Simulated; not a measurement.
**The substitutional impurity Ba_Sr in SrO (Fm-3m) at charge 0**

One charge state (0) of a substitutional impurity in SrO (Fm-3m), run in a cell of 54 host atoms with 1 Sr taken out and 1 Ba put in.

Method: plane-wave PAW DFT, r2SCAN; relaxation and single points of a defect supercell.

## 1. The structure

The cell holds 54 atoms: 26 Sr, 27 O and 1 Ba. Its edges and angles: a = 10.947 Å, b = 10.947 Å, c = 10.947 Å, α = 60.0°, β = 60.0°, γ = 60.0°. It derives from SrO (space group Fm-3m). Nearest the centre at fractional (0.500, 0.500, 0.500): Ba27 at 0.00 Å, O30 at 2.58 Å, O36 at 2.58 Å, O52 at 2.58 Å, O48 at 2.58 Å, O46 at 2.58 Å, O34 at 2.58 Å, Sr11 at 3.65 Å.

The host's dielectric constants go in as inputs: 3.86 for the electrons alone, 21.43 with the ions, computed on the host (DFPT, PBEsol, on the r2SCAN cell), and a cell off the functional's own equilibrium shifts the ionic part.

The cell's shortest repeat is 10.9 Å.

## 2. Relaxation, r2SCAN

Each atom starts 0.05 Å or so off its site in a random direction: a symmetric start keeps its symmetry, and would miss off-centre moves and Jahn–Teller distortions. Forces are taken at one point at (¼, ¼, ¼).

The input, q0.relax/input.yaml:

```yaml
crystal:
  lattice:
    - [0.0, 7.74040792, 7.74040792]
    - [7.74040792, 0.0, 7.74040792]
    - [7.74040792, 7.74040792, 0.0]
  atoms:
    - { symbol: Sr, position: [0.16666667, 0.16666667, 0.16666667] }
    - { symbol: O, position: [0.0, 0.0, 0.0] }
    - { symbol: Sr, position: [0.16666667, 0.16666667, 0.5] }
    - { symbol: O, position: [0.0, 0.0, 0.33333333] }
    - { symbol: Sr, position: [0.16666667, 0.16666667, 0.83333333] }
    - { symbol: O, position: [0.0, 0.0, 0.66666667] }
    - { symbol: Sr, position: [0.16666667, 0.5, 0.16666667] }
    - { symbol: O, position: [0.0, 0.33333333, 0.0] }
    - { symbol: Sr, position: [0.16666667, 0.5, 0.5] }
    - { symbol: O, position: [0.0, 0.33333333, 0.33333333] }
    - { symbol: Sr, position: [0.16666667, 0.5, 0.83333333] }
    - { symbol: O, position: [0.0, 0.33333333, 0.66666667] }
    - { symbol: Sr, position: [0.16666667, 0.83333333, 0.16666667] }
    - { symbol: O, position: [0.0, 0.66666667, 0.0] }
    - { symbol: Sr, position: [0.16666667, 0.83333333, 0.5] }
    - { symbol: O, position: [0.0, 0.66666667, 0.33333333] }
    - { symbol: Sr, position: [0.16666667, 0.83333333, 0.83333333] }
    - { symbol: O, position: [0.0, 0.66666667, 0.66666667] }
    - { symbol: Sr, position: [0.5, 0.16666667, 0.16666667] }
    - { symbol: O, position: [0.33333333, 0.0, 0.0] }
    - { symbol: Sr, position: [0.5, 0.16666667, 0.5] }
    - { symbol: O, position: [0.33333333, 0.0, 0.33333333] }
    - { symbol: Sr, position: [0.5, 0.16666667, 0.83333333] }
    - { symbol: O, position: [0.33333333, 0.0, 0.66666667] }
    - { symbol: Sr, position: [0.5, 0.5, 0.16666667] }
    - { symbol: O, position: [0.33333333, 0.33333333, 0.0] }
    - { symbol: Ba, position: [0.5, 0.5, 0.5] }
    - { symbol: O, position: [0.33333333, 0.33333333, 0.33333333] }
    - { symbol: Sr, position: [0.5, 0.5, 0.83333333] }
    - { symbol: O, position: [0.33333333, 0.33333333, 0.66666667] }
    - { symbol: Sr, position: [0.5, 0.83333333, 0.16666667] }
    - { symbol: O, position: [0.33333333, 0.66666667, 0.0] }
    - { symbol: Sr, position: [0.5, 0.83333333, 0.5] }
    - { symbol: O, position: [0.33333333, 0.66666667, 0.33333333] }
    - { symbol: Sr, position: [0.5, 0.83333333, 0.83333333] }
    - { symbol: O, position: [0.33333333, 0.66666667, 0.66666667] }
    - { symbol: Sr, position: [0.83333333, 0.16666667, 0.16666667] }
    - { symbol: O, position: [0.66666667, 0.0, 0.0] }
    - { symbol: Sr, position: [0.83333333, 0.16666667, 0.5] }
    - { symbol: O, position: [0.66666667, 0.0, 0.33333333] }
    - { symbol: Sr, position: [0.83333333, 0.16666667, 0.83333333] }
    - { symbol: O, position: [0.66666667, 0.0, 0.66666667] }
    - { symbol: Sr, position: [0.83333333, 0.5, 0.16666667] }
    - { symbol: O, position: [0.66666667, 0.33333333, 0.0] }
    - { symbol: Sr, position: [0.83333333, 0.5, 0.5] }
    - { symbol: O, position: [0.66666667, 0.33333333, 0.33333333] }
    - { symbol: Sr, position: [0.83333333, 0.5, 0.83333333] }
    - { symbol: O, position: [0.66666667, 0.33333333, 0.66666667] }
    - { symbol: Sr, position: [0.83333333, 0.83333333, 0.16666667] }
    - { symbol: O, position: [0.66666667, 0.66666667, 0.0] }
    - { symbol: Sr, position: [0.83333333, 0.83333333, 0.5] }
    - { symbol: O, position: [0.66666667, 0.66666667, 0.33333333] }
    - { symbol: Sr, position: [0.83333333, 0.83333333, 0.83333333] }
    - { symbol: O, position: [0.66666667, 0.66666667, 0.66666667] }
  host:
    repeats: [3, 3, 3]
    atoms:
      - { symbol: Sr, position: [0.5, 0.5, 0.5] }
      - { symbol: O, position: [0.0, 0.0, 0.0] }
basis:
  ecutwfc: 500
  xc_grid: 2
hamiltonian:
  xc: r2scan
  pseudopotentials: { kind: paw, paw: { folder: soft_1 } }
kpoints:
  mp_grid: { grid: [1, 1, 1], shift: [0.25, 0.25, 0.25] }
scf:
  occupations: { method: fixed }
  max_iter: 80
output:
  forces: true
  charged_corrections:
    epsilon: 3.86
    static_epsilon: 21.43
    defect_position: [0.5, 0.5, 0.5]
relax:
  f_tol: 0.02
  max_steps: 80
  random_displacement: { amplitude: 0.05, seed: 2257 }
checkpoint:
  write: "../q0.relax.run"
  compress: false
  write_wavefunctions: true
  write_every: 100000
```

Command:

```bash
$ dft run input.yaml --threads 4 --pin off --max-ram 15073MiB --backend cpu --events-out ev --progress --plain --runs-dir out
```

Numbers of over 12 decimals in the logs are rounded to 6 here.

Log:

```text
[... repeated set-up lines and file paths are left out, and long positions are rounded to six places ...]
Engine: dft, aarch64-unknown-linux-gnu
Pseudopotentials: kind: paw
Pseudopotential: Sr, paw, valence charge 10, recommended cutoff 500 eV (meta_gga), soft_1/Sr.paw
Pseudopotential: O, paw, valence charge 6, recommended cutoff 500 eV (meta_gga), soft_1/O.paw
Pseudopotential: Ba, paw, valence charge 10, recommended cutoff 500 eV (meta_gga), soft_1/Ba.paw
Functional definition: r2SCAN
  parameter k0 = 0.174
  parameter k1 = 0.065
  parameter a1 = 4.9479
  exchange = r2scan_x(k0 = k0, k1 = k1, a1 = a1)
  correlation = r2scan_c
Crystal: 54 atoms, lattice volume = 927.516 Å³
Basis set: ecut = 500 eV, 23505 PW (Γ), exchange–correlation on 160×160×160 points (8 copies of the dense FFT grid, shifted against one another)
Bands: 270, of which v1, the nominal top of the filled ones, is band 216 counted from 1 (215 counted from 0)
Symmetry: 1 space group operations
k-points: 1
Non-local potential: Sr, projectors of the file, l = 0: 3, l = 1: 2, l = 2: 2
Non-local potential: O, projectors of the file, l = 0: 2, l = 1: 2, l = 2: 1
Non-local potential: Ba, projectors of the file, l = 0: 3, l = 1: 2, l = 2: 2, l = 3: 2
PAW form: soft (Blöchl's): semilocal exchange-correlation on the pseudo side does not see the compensation charge
PAW frozen core: Sr, regenerated for the run's functional (the file was generated under x = pbe(κ = 0.804, μ = 0.219515), c = pbe(β = 0.066725))
PAW frozen core: O, regenerated for the run's functional (the file was generated under x = pbe(κ = 0.804, μ = 0.219515), c = pbe(β = 0.066725))
PAW frozen core: Ba, regenerated for the run's functional (the file was generated under x = pbe(κ = 0.804, μ = 0.219515), c = pbe(β = 0.066725))
PAW one-centre angular grid: Sr, 302 points (default); XC on 160 Gauss nodes
PAW one-centre angular grid: O, 302 points (default); XC on 160 Gauss nodes
PAW one-centre angular grid: Ba, 302 points (default); XC on 160 Gauss nodes
Initial density: superposition of atomic densities (chi_scale 0.1, normalization cell, long waves kept (reshape's long-wave potential 0.04 eV rms))
Initial wavefunctions: pseudopotential atomic-orbital guess
Functional: x = r2scan, c = r2scan; τ floored in thin density (d = 2e-4 eV/Å³)
SCF iter   1: F=—  HF=-113838.807985 eV  |F-HF|=—  |Δ(HF+E_count)|=         —  Δρ=7.35e-2  dr2=3.96e1  dr2_τ=1.77e0  ethr=3.10e-3  ⟨swp⟩=14.0  Hψ=1600  notcnv=0  defer=54
preconditioner: auto → Resta (q_TF=auto, 2.402 Å⁻¹)  ε∞=3.2  [insulator: Δε(μ)=3.043 eV  Ē_g=16.075 eV  n_scr=228 (ndim 8)  ℏωp=23.7 eV  f_vac=0.000  ε∞_Penn≈3.2]
SCF iter   2: F=—  HF=-113838.235697 eV  |F-HF|=—  |Δ(HF+E_count)|=   5.72e-1  Δρ=2.94e-2  dr2=1.02e1  dr2_τ=1.30e0  ethr=3.10e-3  ⟨swp⟩=6.0  Hψ=623  notcnv=0  defer=50
SCF iter   3: F=—  HF=-113838.046648 eV  |F-HF|=—  |Δ(HF+E_count)|=   1.89e-1  Δρ=1.56e-2  dr2=2.47e0  dr2_τ=1.28e-1  ethr=2.37e-3  ⟨swp⟩=2.0  Hψ=304  notcnv=0  defer=51
SCF iter   4: F=—  HF=-113838.836423 eV  |F-HF|=—  |Δ(HF+E_count)|=   7.90e-1  Δρ=3.39e-3  dr2=1.02e-1  dr2_τ=1.03e-2  ethr=5.71e-4  ⟨swp⟩=6.0  Hψ=448  notcnv=0  defer=51
SCF iter   5: F=—  HF=-113838.861932 eV  |F-HF|=—  |Δ(HF+E_count)|=   2.55e-2  Δρ=1.34e-3  dr2=1.34e-2  dr2_τ=1.48e-3  ethr=2.37e-5  ⟨swp⟩=5.0  Hψ=381  notcnv=0  defer=52
SCF iter   6: F=—  HF=-113838.860562 eV  |F-HF|=—  |Δ(HF+E_count)|=   1.37e-3  Δρ=4.37e-4  dr2=1.22e-3  dr2_τ=1.92e-4  ethr=3.11e-6  ⟨swp⟩=2.0  Hψ=411  notcnv=0  defer=52
SCF iter   7: F=—  HF=-113838.862670 eV  |F-HF|=—  |Δ(HF+E_count)|=   2.11e-3  Δρ=9.96e-5  dr2=6.05e-5  dr2_τ=7.15e-6  ethr=2.82e-7  ⟨swp⟩=2.0  Hψ=409  notcnv=0  defer=52
SCF iter   8: F=-113838.862687 eV  HF=-113838.862690 eV  |F-HF|=3.53e-6  |Δ(HF+E_count)|=   2.04e-5  Δρ=2.75e-5  dr2=5.39e-6  dr2_τ=5.71e-7  ethr=2.31e-9  ⟨swp⟩=5.0  Hψ=1003  notcnv=0
SCF 1 converged in 8 iterations: F = -113838.862687 eV  dr2 = 5.39e-6
  greatest PAW one-centre occupation: 0.989 electrons in one spin orbital (limit 2), on the Sr atom at site 32 (counted from 0), in its partial waves of l = 0
relax step   1: F+E_penalty+E_count = -113838.86268678 eV  Δ(F+E_penalty+E_count) = +0.000e0 eV  max|allowed force component| = 1.095e0 eV/Å  Δτ_max = 0.0000 Å  (8 SCF iters, dr2 threshold 1.00e-5 eV, accepted)
[... the SCF cycles and remarks between the steps are left out from here to the last step ...]
relax step   2: F+E_penalty+E_count = -113838.68742754 eV  Δ(F+E_penalty+E_count) = +1.753e-1 eV  max|allowed force component| = 1.043e0 eV/Å  Δτ_max = 0.1948 Å  (7 SCF iters, dr2 threshold 7.49e-5 eV, rejected (line search))
relax step   3: F+E_penalty+E_count = -113839.50226540 eV  Δ(F+E_penalty+E_count) = -6.396e-1 eV  max|allowed force component| = 1.764e-1 eV/Å  Δτ_max = 0.0974 Å  (10 SCF iters, accepted)
relax step   4: F+E_penalty+E_count = -113839.53199953 eV  Δ(F+E_penalty+E_count) = -2.973e-2 eV  max|allowed force component| = 5.102e-3 eV/Å  Δτ_max = 0.0251 Å  (6 SCF iters, dr2 threshold 1.95e-6 eV, accepted)
iter 1 solved again at ethr=1.41e-10 eV; its pass at ethr=3.10e-3 eV (dr2=6.08e-7 eV) is discarded
SCF iter   1: F=—  HF=-113839.532000 eV  |F-HF|=—  |Δ(HF+E_count)|=         —  Δρ=9.92e-6  dr2=6.08e-7  dr2_τ=7.27e-8  ethr=1.41e-10  ⟨swp⟩=1.0  Hψ=686  notcnv=0  defer=51
SCF iter   2: F=—  HF=-113839.532000 eV  |F-HF|=—  |Δ(HF+E_count)|=   9.42e-8  Δρ=4.72e-6  dr2=1.37e-7  dr2_τ=2.25e-8  ethr=1.41e-10  ⟨swp⟩=2.0  Hψ=402  notcnv=0  defer=51
SCF iter   3: F=-113839.532000 eV  HF=-113839.532000 eV  |F-HF|=3.02e-8  |Δ(HF+E_count)|=   6.38e-8  Δρ=2.56e-6  dr2=4.61e-8  dr2_τ=4.26e-9  ethr=2.31e-11  ⟨swp⟩=4.0  Hψ=709  notcnv=0
SCF 5 converged in 3 iterations: F = -113839.532000 eV  dr2 = 4.61e-8
relax step   5: F+E_penalty+E_count = -113839.53199976 eV  Δ(F+E_penalty+E_count) = -2.249e-7 eV  max|allowed force component| = 5.046e-3 eV/Å  Δτ_max = 0.0000 Å  (3 SCF iters, accepted)
NSCF: frozen V_eff on 1 k-points
the search or the solves at the SCF's close may have found levels that the self-consistency loop had missed (the run counts none). By its estimate they hold under 1e-12 electrons; where the run keeps them, the occupations were computed again with them
the band table was solved once a step of the walk had ended and its energy, with any forces and stress, was formed, with the checks that follow a solve (1407 applications of the Hamiltonian). They found nothing against the state; [...]
iter 1 solved again at ethr=1.07e-11 eV; its pass at ethr=3.10e-3 eV (dr2=4.62e-8 eV) is discarded
SCF iter   1: F=—  HF=-113839.532000 eV  |F-HF|=—  |Δ(HF+E_count)|=         —  Δρ=2.56e-6  dr2=4.61e-8  dr2_τ=4.26e-9  ethr=1.07e-11  ⟨swp⟩=1.0  Hψ=751  notcnv=0
SCF iter   2: F=-113839.532000 eV  HF=-113839.532000 eV  |F-HF|=1.31e-8  |Δ(HF+E_count)|=   2.18e-8  Δρ=1.54e-6  dr2=1.85e-8  dr2_τ=1.33e-9  ethr=1.07e-11  ⟨swp⟩=3.0  Hψ=573  notcnv=0
SCF 6 converged in 2 iterations: F = -113839.532000 eV  dr2 = 1.85e-8
NSCF: frozen V_eff on 1 k-points
the band table was solved once a step of the walk had ended and its energy, with any forces and stress, was formed, with the checks that follow a solve (957 applications of the Hamiltonian). They found nothing against the state; [...]
SCF converged after 2 iterations
Free energy (F): -113839.532000 eV
Harris-Foulkes:  -113839.532000 eV  (|F-HF|=1.31e-8)
Internal energy: -113839.532000 eV  (E = F + TS)
E sigma→0 (E₀):  -113839.532000 eV
Fermi energy:    7.608749 eV
--- Per-component energies (eV) ---
  E_band       = -1825.953814
  E_kinetic    = 10883.921519
  E_local      = -23573.453903  (includes V_loc(G=0)·N_el)
  E_nonlocal   = 7536.247459
  E_hartree    = 6349.067918
  E_xc         = -6449.452108
  E_vxc        = -7418.955369  (∫ρ·V_xc dr)
  E_paw        = -80173.497697  (= ΣΔE_a)
  E_vpaw       = -2376.742521  (= ΣTr[D̂ρ^β])
  E_aug_tail   = 0.007509  (compensation charges beyond the density's cutoff)
  E_vtau       = 424.884835  (kinetic-family band-sum trace: ∫τ·v_τ [+ j·A + Jᵃ·Aᵃ] dr)
  E_ewald      = -28407.783763
  E_core_change = -4.588933  (= ΣΔE_core)
  E_smearing   = -0.000000  (= −TS)
  E_closure    = -0.000000  (closes the sum)
  Σ components = -113839.532000   (vs F -113839.532000, Δ=0.00e0)
--- Forces (eV/Å), atoms counted from 1 ---
  atom   1  Sr    -0.00010498    -0.00018076    -0.00066734
  atom   2  O      0.00021375     0.00058686    -0.00037672
  [... 6 atoms left out ...]
  atom   9  Sr     0.00088674     0.00118581    -0.00117506
  [... 1 atom left out ...]
  atom  11  Sr    -0.00142880     0.00123530    -0.00085913
  [... 3 atoms left out ...]
  atom  15  Sr    -0.00090574     0.00099276     0.00095237
  [... 11 atoms left out ...]
  atom  27  Ba     0.00030861     0.00127054     0.00068848
  [... 2 atoms left out ...]
  atom  30  O      0.00020554     0.00001904    -0.00442408
  [... 3 atoms left out ...]
  atom  34  O      0.00218975    -0.00505279     0.00034102
  [... 1 atom left out ...]
  atom  36  O      0.00489776    -0.00323159    -0.00062915
  [... 9 atoms left out ...]
  atom  46  O     -0.00422862    -0.00010329     0.00016508
  [... 1 atom left out ...]
  atom  48  O     -0.00085899     0.00414339     0.00071201
  [... 3 atoms left out ...]
  atom  52  O     -0.00025191    -0.00177787     0.00492676
  [... 2 atoms left out ...]
  max |Σ_I F_I| component: 7.93e-3 eV/Å
--- Band table (eV) ---
  k-point 0: bands = ["-25.7359", "-25.6879", "-25.6627", "-25.6626", [... 262 left out ...] "15.6317", "15.6490", "15.6491", "15.7242"]
--- Relaxed structure (5 steps of the walk, 4 accepted, 0 SCFs on fresh bases) ---
  F+E_penalty+E_count = -113839.53199976 eV   max|allowed force component| = 5.046e-3 eV/Å
  atoms:
    - { symbol: Sr, position: [0.166625, 0.166052, 0.166389] }
    - { symbol: O, position: [5.91824767272554e-5, -0.000477, -0.000206] }
    [... 6 atoms left out ...]
    - { symbol: Sr, position: [0.164971, 0.499541, 0.499784] }
    [... 1 atom left out ...]
    - { symbol: Sr, position: [0.164973, 0.499511, 0.834896] }
    [... 3 atoms left out ...]
    - { symbol: Sr, position: [0.164969, 0.834573, 0.499817] }
    [... 11 atoms left out ...]
    - { symbol: Ba, position: [0.500046, 0.499483, 0.499805] }
    [... 2 atoms left out ...]
    - { symbol: O, position: [0.328042, 0.327474, 0.671840] }
    [... 3 atoms left out ...]
    - { symbol: O, position: [0.328075, 0.671462, 0.327776] }
    [... 1 atom left out ...]
    - { symbol: O, position: [0.328086, 0.671432, 0.671879] }
    [... 9 atoms left out ...]
    - { symbol: O, position: [0.672102, 0.327444, 0.327808] }
    [... 1 atom left out ...]
    - { symbol: O, position: [0.672037, 0.327443, 0.671854] }
    [... 3 atoms left out ...]
    - { symbol: O, position: [0.672089, 0.671449, 0.327819] }
    [... 2 atoms left out ...]
```

Wall time 2 min (4 threads of Arm Neoverse V1, shared host); peak memory 2.3 GiB.

The steps of the relaxation:

```tsv
step	energy less that of the first step (eV)	largest force component (eV/Å)
1	0.0000	1.0948
2	0.1753	1.0434
3	-0.6396	0.1764
4	-0.6693	0.0051
5	-0.6693	0.0050
```

Relaxation step 2 was tried and not accepted.

The atoms that moved most (Å, from the sites as typed, ahead of the random displacement, the mean shift of all atoms taken out):

```tsv
atom	dx	dy	dz	length
O46	-0.083	0.000	0.000	0.083
O30	0.000	0.000	-0.083	0.083
O34	-0.001	-0.083	0.000	0.083
O48	0.000	0.083	-0.001	0.083
O36	0.083	0.001	0.000	0.083
O52	0.000	0.000	0.082	0.082
Sr25	-0.014	-0.014	0.000	0.019
Sr23	0.000	0.014	-0.014	0.019
```

The largest force component ends at 0.0050 eV/Å, within the tolerance of 0.02 eV/Å. The energy fell by 0.67 eV, counted from the randomly displaced start.

Neighbours of Ba27 at the end:

```tsv
atom	distance (Å)
O34	2.663
O52	2.663
O30	2.663
O36	2.663
O46	2.663
O48	2.663
Sr21	3.667
Sr9	3.668
Sr45	3.668
Sr31	3.668
Sr25	3.668
Sr11	3.668
Sr43	3.668
Sr15	3.668
Sr39	3.668
Sr33	3.668
```

(Part 1 of 2 ends here.)

[Logs are printed without paths, hosts, clocks, repeated set-up lines and the standing remarks that a program may print on its own settings, such as how far it seeks lower states.]

[Hosts, paths, dates, database ids (printed as entryN), source tags and the programs' standing remarks are cut or masked in the printed files.]

[A defect's name tells the site on which it was built; relaxed atoms can leave that site.]

[For some hosts the program warned that the k-mesh of the response run may be too coarse for force constants and the static dielectric constant; such warnings are not shown here.]
